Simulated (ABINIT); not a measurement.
**BaThO3 (Pm-3m): zone-centre phonons**

Which modes does BaThO3 (Pm-3m) have at the zone centre?

Program: ABINIT 10.8.3. Level of theory: DFT LDA, scalar-relativistic, plane waves, PseudoDojo stringent norm-conserving pseudopotentials. Results are calculated unless marked as measured.

The database entry behind the starting cell is an old determination (1934), so it need not match the best structure at ambient conditions.

## 1. Starting point

Symmetry: Pm-3m, No. 221, cubic system. Conventional cell: a = 4.480 Å, b = 4.480 Å, c = 4.480 Å, α = 90.00°, β = 90.00°, γ = 90.00°. Nearest to Ba lie 12 O at 3.17 Å. Th has 6 O at 2.24 Å nearest. Nearest to O lie 2 Th at 2.24 Å and 4 Ba at 3.17 Å. Farther neighbours and most contacts between anions are not listed.

## 2. A first look

A first run with smearing and empty bands tells whether the crystal has a gap, which decides between fixed occupations and smearing later on.

File probe.abi:

```
# ground state
tolvrs 1.0d-08
prtden 1
prtwf 1

# basis, mesh and filling
ecut 40.0
ngkpt 4 4 4
nshiftk 1
shiftk 0.0 0.0 0.0
istwfk *1
occopt 7
tsmear 0.005
nband 39
nstep 100
diemac 9.0
prtebands 0
prtgsr 0
useylm 1

# cell and atoms
acell 8.465973038 8.465973038 8.465973038
rprim 
    1.0 0.0 0.0
    0.0 1.0 0.0
    0.0 0.0 1.0
ntypat 3
znucl 56 90 8
natom 5
typat 1 2 3 3 3
xred 
    0.0 0.0 0.0
    0.5 0.5 0.5
    0.5 0.5 0.0
    0.0 0.5 0.5
    0.5 0.0 0.5
pp_dirpath "./pseudo"
pseudos "Ba.upf, Th.upf, O.upf"
```

Launch:

```
> OMP_NUM_THREADS=1 mpirun -n 4 abinit probe.abi > probe.log
```

Numbers of over 12 decimals in the logs are rounded to 6 here.

probe.abo, the main output file:

```text
[banners, grids, parts of the stress and lines that vanish by symmetry left out]
- input  file    -> probe.abi
- output file    -> probe.abo
- root for input  files -> probei
[...]
Symmetries : space group Pm -3 m (#221); Bravais cP (primitive cubic)
[...]
mpw =        7400          nfft =      125000          nkpt =          10
[...]
== DATASET  1 ==================================================================
[...]
cutoff_energies: {ecut:  40.0, pawecutdg:  -1.0, }
[...]
ETOT  1  -510.98446531353    -5.110E+02 2.631E-01 2.367E+03
 ETOT  2  -510.17215356485     8.123E-01 1.110E-01 5.787E+03
 ETOT  3  -511.87927652549    -1.707E+00 1.523E-02 1.473E+02
 ETOT  4  -511.91569122845    -3.641E-02 1.428E-02 4.426E+01
 ETOT  5  -511.92415620262    -8.465E-03 5.577E-03 4.464E+00
[...]
ETOT 13  -511.92459266837    -2.899E-11 5.132E-04 3.110E-08
 ETOT 14  -511.92459266840    -2.217E-11 1.169E-03 1.481E-10
 At SCF step   14       vres2   =  1.48E-10 < tolvrs=  1.00E-08 =>converged.
[...]
sigma(1 1)=  2.81246387E-04  sigma(3 2)=  0.00000000E+00
  sigma(2 2)=  2.81246387E-04  sigma(3 1)=  0.00000000E+00
  sigma(3 3)=  2.81246387E-04  sigma(2 1)=  0.00000000E+00
[...]
convergence: {deltae: -2.217E-11, res2:  1.481E-10, residm:  1.169E-03, diffor: null, }
etotal    :  -5.11924593E+02
[...]
sigma(1 1)=  2.81246387E-04  sigma(3 2)=  0.00000000E+00
  sigma(2 2)=  2.81246387E-04  sigma(3 1)=  0.00000000E+00
  sigma(3 3)=  2.81246387E-04  sigma(2 1)=  0.00000000E+00
[...]
- sigma(1 1)=  8.27455438E+00  sigma(3 2)=  0.00000000E+00
- sigma(2 2)=  8.27455438E+00  sigma(3 1)=  0.00000000E+00
- sigma(3 3)=  8.27455438E+00  sigma(2 1)=  0.00000000E+00
[...]
fcart     -0.0000000000E+00 -0.0000000000E+00 -0.0000000000E+00
           strten      2.8124638696E-04  2.8124638696E-04  2.8124638696E-04
================================================================================

[key lines of the parts left out:]
pressure_GPa:  -8.2746E+00
```

Elapsed: 56 s, on 4 MPI ranks of Arm Neoverse V1, shared host.

Read from the output:

- volume per atom: 17.98 Å³
- pressure: -8.275 GPa
- gap on the k-mesh: 2.858 eV

A gap of 2.9 eV opens on this mesh, so the crystal is taken as an insulator; the printed pressure holds the stress of the finite basis too.

## 3. Ground state

The response is built on these wavefunctions, so the potential is converged far more tightly than an energy would need.

gs.abi, as its differences from probe.abi of step 2:

```diff
@@ -1,3 +1,3 @@
 # ground state
-tolvrs 1.0d-08
+tolvrs 1.0d-16
 prtden 1
@@ -11,5 +11,4 @@
 istwfk *1
-occopt 7
-tsmear 0.005
-nband 39
+occopt 1
+nband 29
 nstep 100
```

Launch:

```
> OMP_NUM_THREADS=1 mpirun -n 4 abinit gs.abi > gs.log
```

gs.abo, the main output file:

```text
[banners, grids, parts of the stress and lines that vanish by symmetry left out]
- input  file    -> gs.abi
- output file    -> gs.abo
- root for input  files -> gsi
[...]
Symmetries : space group Pm -3 m (#221); Bravais cP (primitive cubic)
[...]
mpw =        7400          nfft =      125000          nkpt =          10
[...]
== DATASET  1 ==================================================================
[...]
cutoff_energies: {ecut:  40.0, pawecutdg:  -1.0, }
[...]
ETOT  1  -510.52404012197    -5.105E+02 2.639E-01 4.668E+02
 ETOT  2  -511.55651459305    -1.032E+00 5.763E-02 2.065E+03
 ETOT  3  -511.79027681090    -2.338E-01 3.632E-03 1.093E+03
 ETOT  4  -511.75580621637     3.447E-02 1.120E-03 8.431E+02
 ETOT  5  -511.92298529599    -1.672E-01 6.531E-04 5.648E+00
[...]
ETOT 26  -511.92459266846    -4.439E-11 3.141E-20 5.620E-16
 ETOT 27  -511.92459266840     5.872E-11 3.128E-21 4.570E-18
 At SCF step   27       vres2   =  4.57E-18 < tolvrs=  1.00E-16 =>converged.
[...]
sigma(1 1)=  2.81248183E-04  sigma(3 2)=  0.00000000E+00
  sigma(2 2)=  2.81248183E-04  sigma(3 1)=  0.00000000E+00
  sigma(3 3)=  2.81248183E-04  sigma(2 1)=  0.00000000E+00
[...]
convergence: {deltae:  5.872E-11, res2:  4.570E-18, residm:  3.128E-21, diffor: null, }
etotal    :  -5.11924593E+02
[...]
sigma(1 1)=  2.81248183E-04  sigma(3 2)=  0.00000000E+00
  sigma(2 2)=  2.81248183E-04  sigma(3 1)=  0.00000000E+00
  sigma(3 3)=  2.81248183E-04  sigma(2 1)=  0.00000000E+00
[...]
- sigma(1 1)=  8.27460722E+00  sigma(3 2)=  0.00000000E+00
- sigma(2 2)=  8.27460722E+00  sigma(3 1)=  0.00000000E+00
- sigma(3 3)=  8.27460722E+00  sigma(2 1)=  0.00000000E+00
[...]
fcart     -0.0000000000E+00 -0.0000000000E+00 -0.0000000000E+00
           strten      2.8124818302E-04  2.8124818302E-04  2.8124818302E-04
================================================================================

[key lines of the parts left out:]
pressure_GPa:  -8.2746E+00
```

The job ended after 69 s (4 MPI ranks; 4.6 min of CPU time).

The cell stands at -8.3 GPa, so the frequencies below are those of a cell under stress.

## 4. Empty bands

Empty bands on the ground state's density check that the gap assumed so far is there in this cell.

File gap.abi:

```
# empty bands on the ground state's density
iscf -2
getden_filepath "gso_DEN"
tolwfr 1.0d-12
nbdbuf 2
prtwf 0

# basis, mesh and filling
ecut 40.0
ngkpt 4 4 4
nshiftk 1
shiftk 0.0 0.0 0.0
istwfk *1
occopt 1
nband 33
nstep 100
diemac 9.0
prtebands 0
prtgsr 0
useylm 1

# cell and atoms
acell 8.465973038 8.465973038 8.465973038
rprim 
    1.0 0.0 0.0
    0.0 1.0 0.0
    0.0 0.0 1.0
ntypat 3
znucl 56 90 8
natom 5
typat 1 2 3 3 3
xred 
    0.0 0.0 0.0
    0.5 0.5 0.5
    0.5 0.5 0.0
    0.0 0.5 0.5
    0.5 0.0 0.5
pp_dirpath "./pseudo"
pseudos "Ba.upf, Th.upf, O.upf"
```

Launch:

```
> OMP_NUM_THREADS=1 mpirun -n 4 abinit gap.abi > gap.log
```

gap.abo, the main output file:

```text
[banners, grids, parts of the stress and lines that vanish by symmetry left out]
- input  file    -> gap.abi
- output file    -> gap.abo
- root for input  files -> gapi
[...]
Symmetries : space group Pm -3 m (#221); Bravais cP (primitive cubic)
[...]
mpw =        7400          nfft =      125000          nkpt =          10
[...]
== DATASET  1 ==================================================================
[...]
cutoff_energies: {ecut:  40.0, pawecutdg:  -1.0, }
[...]
-outvars: echo values of variables after computation
            acell      8.4659730380E+00  8.4659730380E+00  8.4659730380E+00 Bohr
================================================================================
```

Run time: 59 s. Hardware: 4 MPI ranks; 3.9 min of CPU time.

In this cell the gap on the mesh is 2.9 eV, direct, so fixed occupations hold.

## 5. Linear response at Γ

The derivative of the wavefunctions by k comes first, since the response to a field is built on it; then the field and the displacements that symmetry doesn't supply are solved at q = 0.

It reads the wavefunctions written in step 3.

File dfpt_gamma.abi:

```
ndtset 2

# common to the responses
getwfk_filepath "gso_WFK"
kptopt 2
nqpt 1
qpt 0.0 0.0 0.0
asr 0
chneut 0

# d/dk
rfelfd1 2
rfdir1 1 1 1
iscf1 -3
tolwfr1 1.0d-20

# displacements, field
rfphon2 1
rfatpol2 1 5
rfdir2 1 1 1
rfelfd2 3
getddk2 1
tolvrs2 1.0d-10
prtwf2 0

# basis, mesh and filling
ecut 40.0
ngkpt 4 4 4
nshiftk 1
shiftk 0.0 0.0 0.0
istwfk *1
occopt 1
nband 29
nstep 100
diemac 9.0
prtebands 0
prtgsr 0
useylm 1

# cell and atoms
acell 8.465973038 8.465973038 8.465973038
rprim 
    1.0 0.0 0.0
    0.0 1.0 0.0
    0.0 0.0 1.0
ntypat 3
znucl 56 90 8
natom 5
typat 1 2 3 3 3
xred 
    0.0 0.0 0.0
    0.5 0.5 0.5
    0.5 0.5 0.0
    0.0 0.5 0.5
    0.5 0.0 0.5
pp_dirpath "./pseudo"
pseudos "Ba.upf, Th.upf, O.upf"
```

Launch:

```
> OMP_NUM_THREADS=1 mpirun -n 4 abinit dfpt_gamma.abi > dfpt_gamma.log
```

dfpt_gamma.abo, the main output file:

```text
[banners, grids, parts of the stress and lines that vanish by symmetry left out]
- input  file    -> dfpt_gamma.abi
- output file    -> dfpt_gamma.abo
- root for input  files -> dfpt_gammai
[...]
DATASET    1 : space group Pm -3 m (#221); Bravais cP (primitive cubic)
[...]
nfft =      125000          nkpt =          36
[...]
DATASET    2 : space group Pm -3 m (#221); Bravais cP (primitive cubic)
[...]
nfft =      125000          nkpt =          36
[...]
== DATASET  1 ==================================================================
[...]
cutoff_energies: {ecut:  40.0, pawecutdg:  -1.0, }
[...]
-  8.00000   6.00000  201201                  znucl, zion, pspdat
[...]
Perturbation : derivative vs k along direction   1
[...]
-ETOT  1  -32.895143840078     -3.290E+01 1.971E-01 0.000E+00
 ETOT  2  -33.140519827516     -2.454E-01 2.633E-02 0.000E+00
 ETOT  3  -33.157090527338     -1.657E-02 8.247E-04 0.000E+00
 ETOT  4  -33.158615733182     -1.525E-03 1.748E-04 0.000E+00
 ETOT  5  -33.158787444009     -1.717E-04 1.686E-05 0.000E+00
[...]
At SCF step   25   max residual=  9.97E-21 < tolwfr=  1.00E-20 =>converged.
[...]
Perturbation : derivative vs k along direction   2
[...]
-ETOT  1  -32.893928929973     -3.289E+01 1.971E-01 0.000E+00
[...]
At SCF step   25   max residual=  1.00E-20 < tolwfr=  1.00E-20 =>converged.
[...]
Perturbation : derivative vs k along direction   3
[...]
-ETOT  1  -32.895143851896     -3.290E+01 1.971E-01 0.000E+00
[...]
At SCF step   25   max residual=  9.97E-21 < tolwfr=  1.00E-20 =>converged.
[...]
1        1       0.6398976708   -0.0000000000
     1        2       0.0000000000    0.0000000000
     1        3       0.0000000000    0.0000000000
     2        1       0.0000000000    0.0000000000
     2        2       0.6398976707    0.0000000000
     2        3       0.0000000000    0.0000000000
     3        1       0.0000000000    0.0000000000
     3        2       0.0000000000    0.0000000000
     3        3       0.6398976707    0.0000000000
[...]
== DATASET  2 ==================================================================
[...]
cutoff_energies: {ecut:  40.0, pawecutdg:  -1.0, }
[...]
Perturbation : displacement of atom   1   along direction   1
[...]
-ETOT  1   1.173448     -9.398E+02 2.374E+00 1.705E+03
[...]
At SCF step   13       vres2   =  1.59E-11 < tolvrs=  1.00E-10 =>converged.
[...]
Perturbation : displacement of atom   2   along direction   1
[...]
-ETOT  1   33.665432852597     -4.148E+04 1.002E+02 3.432E+03
[...]
At SCF step   17       vres2   =  7.38E-11 < tolvrs=  1.00E-10 =>converged.
[...]
Perturbation : displacement of atom   3   along direction   1
[...]
-ETOT  1   6.522052     -4.646E+03 2.766E+00 1.024E+04
[...]
At SCF step   17       vres2   =  4.71E-11 < tolvrs=  1.00E-10 =>converged.
[...]
Perturbation : displacement of atom   3   along direction   3
[...]
-ETOT  1   22.128240911025     -4.902E+03 6.208E+00 1.485E+04
[...]
At SCF step   16       vres2   =  4.82E-11 < tolvrs=  1.00E-10 =>converged.
[...]
Perturbation : homogeneous electric field along direction   1
[...]
-ETOT  1  -82.953927649008     -8.295E+01 1.154E+00 1.552E+04
[...]
ETOT 16  -89.844382608845     -4.547E-12 1.052E-12 4.095E-10
 ETOT 17  -89.844382608846     -7.248E-13 2.234E-13 2.603E-11
 At SCF step   17       vres2   =  2.60E-11 < tolvrs=  1.00E-10 =>converged.
[...]
Dielectric tensor, in cartesian coordinates,
[...]
1    7   1    7         4.3780352282        -0.0000000000
   1    7   2    7        -0.0000000000        -0.0000000000
   1    7   3    7        -0.0000000000        -0.0000000000
   2    7   1    7        -0.0000000000        -0.0000000000
   2    7   2    7         4.3780352282        -0.0000000000
   2    7   3    7        -0.0000000000        -0.0000000000
   3    7   1    7        -0.0000000000        -0.0000000000
   3    7   2    7        -0.0000000000        -0.0000000000
   3    7   3    7         4.3780352282        -0.0000000000
  Effective charges, in cartesian coordinates,
[...]
1    1   1    7         2.7498376983         0.0000000000
   2    1   1    7         0.0000000000         0.0000000000
   3    1   1    7         0.0000000000         0.0000000000
   1    2   1    7         5.0487633732         0.0000000000
   2    2   1    7         0.0000000000         0.0000000000
[...]
Effective charges, in cartesian coordinates,
[...]
2    7   1    5         0.0000000000         0.0000000000
   3    7   1    5         0.0000000000         0.0000000000
   1    7   2    5         0.0000000000         0.0000000000
   2    7   2    5        -4.5978318923         0.0000000000
   3    7   2    5         0.0000000000         0.0000000000
   1    7   3    5         0.0000000000         0.0000000000
   2    7   3    5         0.0000000000         0.0000000000
   3    7   3    5        -1.5908648300         0.0000000000
  Phonon wavevector (reduced coordinates) :  0.00000  0.00000  0.00000
 Phonon energies in Hartree :
[...]
Phonon frequencies in cm-1    :
- -1.367706E+02 -1.367706E+02 -1.367706E+02 -1.210480E+02 -1.210480E+02
- -1.210480E+02  4.541663E+00  4.541663E+00  4.541663E+00  1.210164E+02
-  1.210164E+02  1.210164E+02  5.248013E+02  5.248013E+02  5.248013E+02
  Phonon at Gamma, with non-analyticity in the
[...]
Phonon energies in Hartree :
[...]
Phonon frequencies in cm-1    :
- -1.367706E+02 -1.367706E+02 -1.210480E+02 -1.210480E+02 -1.210480E+02
-  4.536924E+00  4.541663E+00  4.541663E+00  8.090955E+01  1.210164E+02
-  1.210164E+02  1.566721E+02  5.248013E+02  5.248013E+02  6.823381E+02
  Phonon at Gamma, with non-analyticity in the
[...]
Phonon energies in Hartree :
[...]
Phonon frequencies in cm-1    :
- -1.367706E+02 -1.367706E+02 -1.210480E+02 -1.210480E+02 -1.210480E+02
-  4.536924E+00  4.541663E+00  4.541663E+00  8.090955E+01  1.210164E+02
-  1.210164E+02  1.566721E+02  5.248013E+02  5.248013E+02  6.823381E+02
  Phonon at Gamma, with non-analyticity in the
[...]
Phonon energies in Hartree :
[...]
Phonon frequencies in cm-1    :
- -1.367706E+02 -1.367706E+02 -1.210480E+02 -1.210480E+02 -1.210480E+02
-  4.536924E+00  4.541663E+00  4.541663E+00  8.090955E+01  1.210164E+02
-  1.210164E+02  1.566721E+02  5.248013E+02  5.248013E+02  6.823381E+02
[...]
fcart2     0.0000000000E+00  0.0000000000E+00  0.0000000000E+00
           strten2     0.0000000000E+00  0.0000000000E+00  0.0000000000E+00
================================================================================
```

Run time: 14 min. Hardware: 4 MPI ranks; 57 min of CPU time.

This step gave:

```
miss of the charge sum rule                                       : 0.01904 e
largest acoustic frequency at the zone centre before the sum rule : 4.54 cm⁻¹
highest optical zone-centre mode (no LO-TO term)                  : 524.8 cm⁻¹
lowest optical zone-centre mode                                   : -136.8 cm⁻¹
mean high-frequency dielectric constant                           : 4.378
largest Born charge in size (third of the trace)                  : 5.049 e
```

Born charge (rows field, columns displacement), before the sum rule (e), principal values of the symmetric part by kind of site:

| atom | atoms with these values | low | middle | high | mean |
| --- | --- | --- | --- | --- | --- |
| Ba1 | 1 | 2.75 | 2.75 | 2.75 | 2.75 |
| Th2 | 1 | 5.05 | 5.05 | 5.05 | 5.05 |
| O3 | 3 | -4.60 | -1.59 | -1.59 | -2.59 |

In full for Th2:

```
5.05 0.00 0.00
0.00 5.05 0.00
0.00 0.00 5.05
```

High-frequency dielectric tensor:

```
4.38 0.00 0.00
0.00 4.38 0.00
0.00 0.00 4.38
```

The acoustic modes at Γ come out as far as 4.5 cm⁻¹ from zero, where they should vanish, a small numerical error; the Born charges miss their sum rule by 0.019 e, which is good. The lowest optical mode is imaginary, 137i cm⁻¹, an instability at this level and on this k mesh.

[end of part 1 of 2]

[Host names and launcher messages were left out of these logs when they were recorded.]

[Logs are printed without paths, hosts, clocks, repeated set-up lines and the standing remarks that a program may print on its own settings, such as how far it seeks lower states.]

[Hosts, paths, dates, database ids (printed as entryN), source tags and the programs' standing remarks are cut or masked in the printed files.]
